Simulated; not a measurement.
**CaS (Oldhamite): band edges against volume**

How does the volume move the gap of CaS (Oldhamite)?

Program: an electronic-structure code. Level of theory: DFT PBE, scalar-relativistic, plane waves, PAW. Results are calculated unless marked as measured.

The database entry behind the starting cell differs from later determinations by our own check (0.1 to 0.3 % short, probably kX units), so it need not match the best structure at ambient conditions.

### Step 1. Set-up

It takes space group Fm-3m (No. 225, cubic). The conventional cell has a = 5.686 Å, b = 5.686 Å, c = 5.686 Å, α = 90.00°, β = 90.00°, γ = 90.00°. Ca has 6 S at 2.84 Å nearest. Nearest to S lie 6 Ca at 2.84 Å. Farther neighbours and most contacts between anions are not listed.

### Step 2. Run at the given cell

The cell keeps its given size, so that the results do not carry the functional's error in volume. Symmetry or small forces leave the ions in place.

input.yaml

```yaml
crystal:
  lattice:
    - [0.0, 2.843, 2.843]
    - [2.843, 0.0, 2.843]
    - [2.843, 2.843, 0.0]
  atoms:
    - { symbol: Ca, position: [0.0, 0.0, 0.0] }
    - { symbol: S, position: [0.5, 0.5, 0.5] }
kpoints:
  mp_grid: { grid: [8, 8, 8] }
hamiltonian:
  xc: pbe
scf:
  occupations: { method: gaussian, width: 0.02 }
output:
  forces: true
  stress: true
  eigenvalues: true
  populations: true
```

Started as:

```sh
dft run input.yaml --threads 4 --pin off --max-ram 8192MiB --backend cpu --events-out ev --progress --plain --runs-dir out
```

Numbers of over 12 decimals in the logs are rounded to 6 here.

The log of the run:

```text
Engine: dft, aarch64-unknown-linux-gnu
Pseudopotentials: kind: paw
Pseudopotential: Ca, paw, valence charge 10, recommended cutoff 420 eV (normal), Ca.paw
Pseudopotential: S, paw, valence charge 6, recommended cutoff 420 eV (normal), S.paw
Functional definition: PBE
  parameter kappa = 0.804
  parameter beta = 0.066725
  exchange = pbe_x(kappa = kappa, mu = beta*pi^2/3)
  correlation = pbe_c(beta = beta)
Crystal: 2 atoms, lattice volume = 45.958 Å³
Basis set: ecut = 420 eV, 893 PW (Γ), exchange–correlation on 54×54×54 points (8 copies of the dense FFT grid, shifted against one another)
Bands: 12, of which v1, the nominal top of the filled ones, is band 8 counted from 1 (7 counted from 0)
Symmetry: 48 space group operations
Space group: Fm-3m (ITA 225), of the structure as read, at distance tolerance 3.6e-5 Å
k-points: 29 of 512
Non-local potential: Ca, projectors of the file, l = 0: 3, l = 1: 2, l = 2: 2
Non-local potential: S, projectors of the file, l = 0: 2, l = 1: 2, l = 2: 2
PAW form: soft (Blöchl's): semilocal exchange-correlation on the pseudo side does not see the compensation charge
PAW one-centre angular grid: Ca, 110 points (default); XC on 64 Gauss nodes
PAW one-centre angular grid: S, 110 points (default); XC on 64 Gauss nodes
Initial density: superposition of atomic densities (neutral atoms: chi_scale 0, normalization atom), corrected by the library's trained network
Initial wavefunctions: pseudopotential atomic-orbital guess
Functional: x = pbe(κ = 0.804, μ = 0.219515), c = pbe(β = 0.066725)
SCF iter   1: F=—  HF=-2723.260657 eV  |F-HF|=—  |Δ(HF+E_count)|=         —  Δρ=3.79e-4  dr2=4.14e-5  ethr=1.77e-3  ⟨swp⟩=7.5  Hψ=2491  notcnv=0
preconditioner: auto → none  [insulator: Δε(μ)=2.346 eV  Ē_g=16.327 eV  σ=0.020 eV  W_gap=1.00  n_scr=14 (ndim 8)  ℏωp=20.5 eV  f_vac=0.000  D(μ)=0.00/eV (n_scr^D=0)  ε∞_Penn≈2.6]
SCF iter   2: F=—  HF=-2723.260533 eV  |F-HF|=—  |Δ(HF+E_count)|=   1.25e-4  Δρ=3.47e-4  dr2=9.35e-5  ethr=2.59e-7  ⟨swp⟩=3.0  Hψ=935  notcnv=0
SCF iter   3: F=—  HF=-2723.260519 eV  |F-HF|=—  |Δ(HF+E_count)|=   1.35e-5  Δρ=1.18e-4  dr2=5.72e-6  ethr=2.59e-7  ⟨swp⟩=2.2  Hψ=489  notcnv=0
SCF iter   4: F=—  HF=-2723.260534 eV  |F-HF|=—  |Δ(HF+E_count)|=   1.52e-5  Δρ=4.03e-5  dr2=6.28e-7  ethr=3.58e-8  ⟨swp⟩=2.0  Hψ=548  notcnv=0
SCF iter   5: F=—  HF=-2723.260535 eV  |F-HF|=—  |Δ(HF+E_count)|=   1.27e-6  Δρ=1.78e-5  dr2=2.24e-7  ethr=3.92e-9  ⟨swp⟩=3.0  Hψ=581  notcnv=0
SCF iter   6: F=-2723.260535 eV  HF=-2723.260535 eV  |F-HF|=3.25e-8  |Δ(HF+E_count)|=   1.61e-8  Δρ=7.24e-6  dr2=4.02e-8  ethr=6.25e-10  ⟨swp⟩=4.0  Hψ=1046  notcnv=0
SCF 1 converged in 6 iterations: F = -2723.260535 eV  dr2 = 4.02e-8
  greatest PAW one-centre occupation: 0.995 electrons in one spin orbital (limit 2), on the Ca atom at site 0 (counted from 0), in its partial waves of l = 0
SCF converged after 6 iterations
Free energy (F): -2723.260535 eV
Harris-Foulkes:  -2723.260535 eV  (|F-HF|=3.25e-8)
Internal energy: -2723.260535 eV  (E = F + TS)
E sigma→0 (E₀):  -2723.260535 eV
Fermi energy:    7.193750 eV
--- Per-component energies (eV) ---
  E_band       = -133.792616
  E_kinetic    = 386.704500
  E_local      = -821.691368  (includes V_loc(G=0)·N_el)
  E_nonlocal   = 91.688929
  E_hartree    = 269.947870
  E_xc         = -236.099649
  E_vxc        = -260.926441  (∫ρ·V_xc dr)
  E_paw        = -1458.676721  (= ΣΔE_a)
  E_vpaw       = -69.465984  (= ΣTr[D̂ρ^β])
  E_aug_tail   = -0.000004  (compensation charges beyond the density's cutoff)
  E_ewald      = -955.134092
  E_smearing   = -0.000000  (= −TS)
  E_closure    = -0.000000  (closes the sum)
  Σ components = -2723.260535   (vs F -2723.260535, Δ=0.00e0)
--- Forces (eV/Å), atoms counted from 1 ---
  atom   1  Ca    -0.00000000     0.00000000     0.00000000
  atom   2  S      0.00000000    -0.00000000    -0.00000000
  max |Σ_I F_I| component: 4.60e-30 eV/Å
--- Stress (GPa, compression-positive) ---
        0.795372       0.000000      -0.000000
        0.000000       0.795372       0.000000
       -0.000000       0.000000       0.795372
  P = ⅓ Tr σ = 0.7954 GPa (7.954 kbar)
--- Band table (eV; the first three rows and the last of 29) ---
  k-point 0: bands = [... 4 lower, -5.3174, 6.0179, 6.0179, 6.0179, 10.1815, 10.1815, 10.1815, 10.2021]
  k-point 1: bands = [... 4 lower, -5.2090, 5.3567, 5.7919, 5.7919, 10.1804, 10.4106, 10.4106, 10.9703]
  k-point 2: bands = [... 4 lower, -4.9338, 4.1895, 5.3470, 5.3470, 10.3071, 10.9919, 10.9919, 12.2031]
  k-point 28: bands = [... 4 lower, -4.5724, 4.2302, 4.2302, 4.4634, 10.8474, 10.8474, 12.0245, 12.4591]
--- Löwdin populations: 2 sites ---
  site symbol       q [e]
     0     Ca      8.4336
     1      S      7.2913
  spilling = 0.017191 (of n_electrons = 16.000000)
```

Elapsed: 0.4 s, on 4 threads of Arm Neoverse V2, shared host; peak memory 0.29 GiB; 1.1 s of CPU time.

Reading the cycles: dr2 is the Hartree energy of the density residual (eV), the measure of convergence; HF is the Harris–Foulkes estimate of the energy, which meets the free energy F at convergence.

This step gave:

- free energy: -2723.2605 eV
- pressure: 0.7954 GPa
- energy per atom: -1361.6303 eV
- volume per atom: 22.98 Å³
- VBM k: 0, 0, 0
- CBM k: 0, -0.5, -0.5
- gap on the ground-state mesh: 2.352 eV
- direct gap on the ground-state mesh: 3.161 eV

At this level the gap is 2.35 eV on the k-mesh of the self-consistent run, which can miss the band edges.

### Step 3. Another volume, V/V0 1.06

The next volume of the series.

The cell differs from the one that the last finished run ended in (a 4.021 → 4.099 Å, b 4.021 → 4.099 Å, c 4.021 → 4.099 Å).

input.yaml, the sections that differ from step 2:

```yaml
crystal:
  lattice:
    - [0.0, 2.8987592541, 2.8987592541]
    - [2.8987592541, 0.0, 2.8987592541]
    - [2.8987592541, 2.8987592541, 0.0]
  atoms:
    - { symbol: Ca, position: [0.0, 0.0, 0.0] }
    - { symbol: S, position: [0.5, 0.5, 0.5] }
output:
  forces: true
  stress: true
  eigenvalues: true
# kpoints, hamiltonian, scf: as in step 2
```

The log of the run:

```text
[...]
Crystal: 2 atoms, lattice volume = 48.715 Å³
Basis set: ecut = 420 eV, 941 PW (Γ), exchange–correlation on 60×60×60 points (8 copies of the dense FFT grid, shifted against one another)
Bands: 12, of which v1, the nominal top of the filled ones, is band 8 counted from 1 (7 counted from 0)
Symmetry: 48 space group operations
[...]
k-points: 29 of 512
[...]
SCF iter   1: F=—  HF=-2723.246158 eV  |F-HF|=—  |Δ(HF+E_count)|=         —  Δρ=4.13e-4  dr2=7.35e-5  ethr=1.77e-3  ⟨swp⟩=7.4  Hψ=2501  notcnv=0
[...]
SCF iter   6: F=-2723.246042 eV  HF=-2723.246042 eV  |F-HF|=4.25e-8  |Δ(HF+E_count)|=   1.07e-7  Δρ=8.62e-6  dr2=5.76e-8  ethr=6.25e-10  ⟨swp⟩=2.9  Hψ=1190  notcnv=0
SCF 1 converged in 6 iterations: F = -2723.246042 eV  dr2 = 5.76e-8
[...]
SCF converged after 6 iterations
Free energy (F): -2723.246042 eV
[...]
Internal energy: -2723.246042 eV  (E = F + TS)
E sigma→0 (E₀):  -2723.246042 eV
Fermi energy:    6.667726 eV
[...]
--- Stress (GPa, compression-positive) ---
       -2.322169       0.000000      -0.000000
       -0.000000      -2.322169       0.000000
       -0.000000       0.000000      -2.322169
  P = ⅓ Tr σ = -2.3222 GPa (-23.222 kbar)
--- Band table (eV; the first three rows and the last of 29) ---
  k-point 0: bands = [... 4 lower, -5.7186, 5.4319, 5.4319, 5.4319, 9.2605, 9.5937, 9.5937, 9.5937]
  k-point 1: bands = [... 4 lower, -5.6251, 4.8049, 5.2315, 5.2315, 9.5209, 9.8049, 9.8049, 10.0714]
  k-point 2: bands = [... 4 lower, -5.3882, 3.7091, 4.8309, 4.8309, 9.6571, 10.3405, 10.3405, 11.3582]
  k-point 28: bands = [... 4 lower, -5.0596, 3.7514, 3.7514, 3.9910, 10.1907, 10.1907, 11.2537, 11.6192]
```

Wall time 0.35 s (4 threads); peak memory 0.29 GiB; 1 s of CPU time.

This step gave:

| Item | Value |
| --- | --- |
| free energy | -2723.2460 eV |
| pressure | -2.322 GPa |
| energy per atom | -1361.6230 eV |
| volume per atom | 24.36 Å³ |
| gap on the ground-state mesh | 2.472 eV |
| direct gap on the ground-state mesh | 3.240 eV |

For the gap on the ground-state mesh, step 2 gave 2.35 eV; this run, with V/V0 1.06, gives 2.47 eV.

### Step 4. Bands over the whole zone, band mesh 14×14×14, V/V0 1.06

Transport needs the bands over the whole zone. They are solved at fixed density on 14×14×14 points, with empty bands.

input.yaml, the sections that differ from step 3:

```yaml
kpoints:
  mp_grid: { grid: [8, 8, 8] }
  band_path:
    path:
      - [[0.0, 0.0, 0.0], [0.5, 0.0, 0.5], [0.625, 0.25, 0.625]]
      - [[0.375, 0.375, 0.75], [0.0, 0.0, 0.0], [0.5, 0.5, 0.5], [0.5, 0.25, 0.75], [0.5, 0.0, 0.5]]
    npoints: 8
scf:
  occupations: { method: gaussian, width: 0.01 }
  n_extra_bands: 8
output:
  eigenvalues: true
  boltztrap: { nscf_kmesh: [14, 14, 14] }
checkpoint:
  read: start.run
  write: ck
  compress: false
  write_wavefunctions: false
  write_every: 100000
# crystal, hamiltonian: as in step 3
```

The log of the run:

```text
Warning: checkpoint.read: basis.xc_grid differs: saved 2, current 1 (points along each axis for each point of the dense box; where the key is left out runs that use forces, runs that use the stress, dielectric runs by a finite field, finite-displacement phonons, runs of phonons.displacement_patterns under a GGA or a meta-GGA, phonons by method: dfpt, dielectric runs by the response, runs on support functions, runs on [...]
[...]
Crystal: 2 atoms, lattice volume = 48.715 Å³
Basis set: ecut = 420 eV, 941 PW (Γ)
Bands: 16, of which v1, the nominal top of the filled ones, is band 8 counted from 1 (7 counted from 0)
Symmetry: 48 space group operations
[...]
k-points: 29 of 512
[...]
iter 1 solved again at ethr=1.22e-6 eV; its pass at ethr=3.10e-3 eV (dr2=1.95e-4 eV) is discarded
SCF iter   1: F=—  HF=-2723.246050 eV  |F-HF|=—  |Δ(HF+E_count)|=         —  Δρ=1.25e-5  dr2=1.11e-7  ethr=1.22e-6  ⟨swp⟩=3.0  Hψ=4223  notcnv=0
eigensolver tolerance schedule: the retry pair's looser diagonalisation over-reported the residual by 1747.57 of it (diagonalisation noise at 2.19 of the residual, at the tolerance the schedule requests for it); recorded, not acted on — ethr = c·dr2/N_el stays at c = 1.0e-1
[...]
SCF iter   2: F=—  HF=-2723.246049 eV  |F-HF|=—  |Δ(HF+E_count)|=   6.64e-7  Δρ=6.84e-6  dr2=3.80e-8  ethr=6.25e-10  ⟨swp⟩=1.0  Hψ=1303  notcnv=0
SCF iter   3: F=-2723.246049 eV  HF=-2723.246049 eV  |F-HF|=5.41e-11  |Δ(HF+E_count)|=   1.00e-8  Δρ=2.18e-6  dr2=2.66e-9  ethr=2.37e-10  ⟨swp⟩=1.0  Hψ=1122  notcnv=0
SCF 1 converged in 3 iterations: F = -2723.246049 eV  dr2 = 2.66e-9
[...]
NSCF: frozen V_eff on 50 k-points
[...]
SCF converged after 3 iterations
Free energy (F): -2723.246049 eV
[...]
Internal energy: -2723.246049 eV  (E = F + TS)
E sigma→0 (E₀):  -2723.246049 eV
Fermi energy:    6.667777 eV
[...]
--- Band table (eV; the first three rows and the last of 29) ---
  k-point 0: bands = [... 4 lower, -5.7184, 5.4320, 5.4320, 5.4320, 9.2605, 9.5936, 9.5936, 9.5936, ... 4 higher]
  k-point 1: bands = [... 4 lower, -5.6249, 4.8051, 5.2317, 5.2317, 9.5208, 9.8048, 9.8048, 10.0714, ... 4 higher]
  k-point 2: bands = [... 4 lower, -5.3880, 3.7092, 4.8311, 4.8311, 9.6571, 10.3404, 10.3404, 11.3582, ... 4 higher]
  k-point 28: bands = [... 4 lower, -5.0594, 3.7515, 3.7515, 3.9911, 10.1906, 10.1906, 11.2536, 11.6191, ... 4 higher]
```

Wall time 0.93 s (4 threads); peak memory 0.28 GiB.

This step gave:

```yaml
gap_on_the_ground_state_mesh: 2.471 eV
direct_gap_on_the_ground_state_mesh: 3.239 eV
```

The electronic bands at the labelled points (eV, zero at the Fermi level of the run; v1 is the highest filled band, c1 the lowest empty one):

| point | v3 | v2 | v1 | c1 | c2 | c3 | c4 |
| --- | --- | --- | --- | --- | --- | --- | --- |
| Γ | -1.24 | -1.24 | -1.24 | 2.59 | 2.93 | 2.93 | 2.93 |
| halfway | -3.08 | -1.73 | -1.73 | 1.94 | 3.71 | 3.83 | 4.51 |
| X | -3.40 | -2.00 | -2.00 | 1.24 | 4.25 | 4.52 | 5.27 |
| halfway | -3.34 | -2.35 | -2.06 | 1.61 | 4.49 | 4.89 | 5.22 |
| U | -3.16 | -2.99 | -2.18 | 2.46 | 4.88 | 4.96 | 5.01 |
| jump to K | -3.16 | -2.99 | -2.18 | 2.46 | 4.88 | 4.96 | 5.01 |
| halfway | -3.21 | -2.06 | -2.04 | 3.33 | 3.66 | 3.84 | 4.46 |
| Γ | -1.24 | -1.24 | -1.24 | 2.59 | 2.93 | 2.93 | 2.93 |
| halfway | -2.96 | -1.84 | -1.84 | 2.99 | 3.67 | 3.67 | 4.69 |
| L | -4.14 | -2.28 | -2.28 | 3.87 | 4.64 | 4.78 | 4.78 |
| halfway | -3.71 | -2.63 | -2.31 | 3.66 | 3.96 | 5.00 | 5.26 |
| W | -2.92 | -2.92 | -2.68 | 3.52 | 3.52 | 4.59 | 4.95 |
| halfway | -3.28 | -2.36 | -2.36 | 1.98 | 4.42 | 4.89 | 5.12 |
| X | -3.40 | -2.00 | -2.00 | 1.24 | 4.25 | 4.52 | 5.27 |

The electronic bands as a text plot (rows in eV, shown from -4.1 to 3.5 only):

```
    3.3 |+ +++             +    +++++ ++ +++ +++
    3.0 |++++                    ++++++++++++              +
    2.7 |++++                        ++++                   +
    2.4 |    +           ++
    2.0 |     ++                                             +
    1.7 |       ++     ++                                     +
    1.4 |         +++ +                                        ++
    1.1 |            +
    0.8 |
    0.5 |
    0.1 |
   -0.2 |
   -0.5 |
   -0.8 |
   -1.1 |*                            **
   -1.4 | ****                     ***  ***
   -1.8 |     ****               **      ****
   -2.1 |  **     *********   ***  **        ***              ***
   -2.4 |              **  *****           *    *********    *
   -2.7 |    *           *  **   **                   *******
   -3.0 |     **          **                *            ****
   -3.3 |       ********** *  ***            **        **    ****
   -3.7 |                   **                 *      *
   -4.0 |                                       ******
         Γ           X  U|K            Γ         L        W     X
```

The path shows an indirect gap of 2.47 eV (valence top at Γ, conduction bottom at X). The least direct gap is 3.24 eV.

### Step 5. Effective masses, V/V0 1.06

Central differences along 13 directions give the curvature at each extremum. Two step lengths are used, which the caption names.

input.yaml, the sections that differ from step 4:

```yaml
kpoints:
  mp_grid: { grid: [8, 8, 8] }
output:
  eigenvalues: true
  eigenstates:
    kpoints:
      - [0.0, -0.5, -0.5]
      - [0.0, -0.496309185, -0.496309185]
      - [0.003690815, -0.5, -0.496309185]
      - [0.003690815, -0.496309185, -0.5]
      - [0.0026098, -0.4973902, -0.494780399]
      - [-0.0026098, -0.4973902, -0.5]
      - [0.0026098, -0.494780399, -0.4973902]
      - [-0.0026098, -0.5, -0.4973902]
      [... 98 more points cut here ...]
# crystal, hamiltonian, scf, checkpoint: as in step 4
```

The log of the run:

```text
[...]
Crystal: 2 atoms, lattice volume = 48.715 Å³
Basis set: ecut = 420 eV, 941 PW (Γ)
Bands: 16, of which v1, the nominal top of the filled ones, is band 8 counted from 1 (7 counted from 0)
Symmetry: 48 space group operations
[...]
k-points: 29 of 512
[...]
SCF iter   3: F=-2723.246049 eV  HF=-2723.246049 eV  |F-HF|=5.41e-11  |Δ(HF+E_count)|=   1.00e-8  Δρ=2.18e-6  dr2=2.66e-9  ethr=2.37e-10  ⟨swp⟩=1.0  Hψ=1122  notcnv=0
SCF 1 converged in 3 iterations: F = -2723.246049 eV  dr2 = 2.66e-9
[...]
SCF converged after 3 iterations
Free energy (F): -2723.246049 eV
[...]
Internal energy: -2723.246049 eV  (E = F + TS)
E sigma→0 (E₀):  -2723.246049 eV
Fermi energy:    6.667777 eV
[...]
--- Band table (eV; the first three rows and the last of 29) ---
  k-point 0: bands = [... 4 lower, -5.7184, 5.4320, 5.4320, 5.4320, 9.2605, 9.5936, 9.5936, 9.5936, ... 4 higher]
  k-point 1: bands = [... 4 lower, -5.6249, 4.8051, 5.2317, 5.2317, 9.5208, 9.8048, 9.8048, 10.0714, ... 4 higher]
  k-point 2: bands = [... 4 lower, -5.3880, 3.7092, 4.8311, 4.8311, 9.6571, 10.3404, 10.3404, 11.3582, ... 4 higher]
  k-point 28: bands = [... 4 lower, -5.0594, 3.7515, 3.7515, 3.9911, 10.1906, 10.1906, 11.2536, 11.6191, ... 4 higher]
```

It took 0.84 s on 4 threads; peak memory 0.29 GiB; 2.9 s of CPU time.

Numbers from this step:

```yaml
gap: 2.471 eV
least_direct_gap_at_the_extrema: 3.240 eV
```

Principal masses from central differences at 0.008 and 0.03 1/Å; none where several bands meet, where no mass tensor could be fitted or where the gap at the point is too small for a parabola. Band extrema:

```
      band  point  k1    k2    k3  valleys in the zone  degeneracy  E - E_VBM (eV)  direct gap there (eV)  m1 (m_e)  m2 (m_e)  m3 (m_e)  DOS mass of one valley (m_e)  conductivity mass (m_e)  non-parabolicity (1/eV)
conduction      X   0  -0.5  -0.5                    3           1           2.471                   3.24     0.329     0.329      1.45                          0.54                    0.443                        -
   valence      Γ   0     0     0                    1           3               0                  3.829         -         -         -                             -                        -                        -
```

Cartesian directions of the cell. Directional masses, by row:

| band | point | branch from the edge | offset from the edge (eV) | m along 100 (m_e) | m along 010 (m_e) | m along 001 (m_e) | m along 110 (m_e) | m along 101 (m_e) | m along 011 (m_e) | m along 111 (m_e) |
| --- | --- | --- | --- | --- | --- | --- | --- | --- | --- | --- |
| conduction | X | 1 | 0 | 1.45 | 0.329 | 0.329 | 0.537 | 0.537 | 0.329 | 0.443 |
| valence | Γ | 1 | 0 | 1.28 | 1.28 | 1.28 | 1.28 | 1.28 | 1.28 | 0.931 |
| valence | Γ | 2 | 0 | 1.28 | 1.28 | 1.28 | 0.819 | 0.819 | 0.819 | 0.931 |
| valence | Γ | 3 | 0 | 0.234 | 0.234 | 0.234 | 0.261 | 0.261 | 0.261 | 0.272 |

Band alignment, in eV, zero at the valence-band maximum:

```csv
,energy (eV)
conduction X,2.47
valence Γ,0.00
valence Γ,0.00
valence Γ,0.00
```

At V/V0 = 1.06 the gap is 2.47 eV, from Γ to X.

### Step 6. Another volume, V/V0 1.03

The next volume of the series.

The cell differs from the one that the last finished run ended in (a 4.099 → 4.060 Å, b 4.099 → 4.060 Å, c 4.099 → 4.060 Å).

input.yaml

```yaml
crystal:
  lattice:
    - [0.0, 2.8711503456, 2.8711503456]
    - [2.8711503456, 0.0, 2.8711503456]
    - [2.8711503456, 2.8711503456, 0.0]
  atoms:
    - { symbol: Ca, position: [0.0, 0.0, 0.0] }
    - { symbol: S, position: [0.5, 0.5, 0.5] }
kpoints:
  mp_grid: { grid: [8, 8, 8] }
hamiltonian:
  xc: pbe
scf:
  occupations: { method: gaussian, width: 0.02 }
output:
  forces: true
  stress: true
  eigenvalues: true
```

The log of the run:

```text
[...]
Crystal: 2 atoms, lattice volume = 47.337 Å³
Basis set: ecut = 420 eV, 941 PW (Γ), exchange–correlation on 60×60×60 points (8 copies of the dense FFT grid, shifted against one another)
Bands: 12, of which v1, the nominal top of the filled ones, is band 8 counted from 1 (7 counted from 0)
Symmetry: 48 space group operations
[...]
k-points: 29 of 512
[...]
P = ⅓ Tr σ = -0.8813 GPa (-8.813 kbar)
--- Band table (eV; the first three rows and the last of 29) ---
  k-point 0: bands = [... 4 lower, -5.5239, 5.7158, 5.7158, 5.7158, 9.7167, 9.8810, 9.8810, 9.8810]
  k-point 1: bands = [... 4 lower, -5.4233, 5.0723, 5.5032, 5.5032, 9.8489, 10.1009, 10.1009, 10.5009]
  k-point 2: bands = [... 4 lower, -5.1682, 3.9418, 5.0814, 5.0814, 9.9749, 10.6588, 10.6588, 11.8089]
  k-point 28: bands = [... 4 lower, -4.8234, 3.9829, 3.9829, 4.2200, 10.5111, 10.5111, 11.6294, 12.0284]
[key lines of the parts left out:]
SCF converged after 6 iterations
Free energy (F): -2723.259984 eV
Fermi energy:    6.923543 eV
```

Run time: 0.36 s. Hardware: 4 threads; peak memory 0.29 GiB.

The run ends at a pressure of -0.88 GPa.

(Part 1 of 3 ends here.)

[Launcher and loader lines and one remark on files are left out of these logs.]

[Logs are printed without paths, hosts, clocks, repeated set-up lines and the standing remarks that a program may print on its own settings, such as how far it seeks lower states.]

[Hosts, paths, dates, database ids (printed as entryN), source tags and the programs' standing remarks are cut or masked in the printed files.]
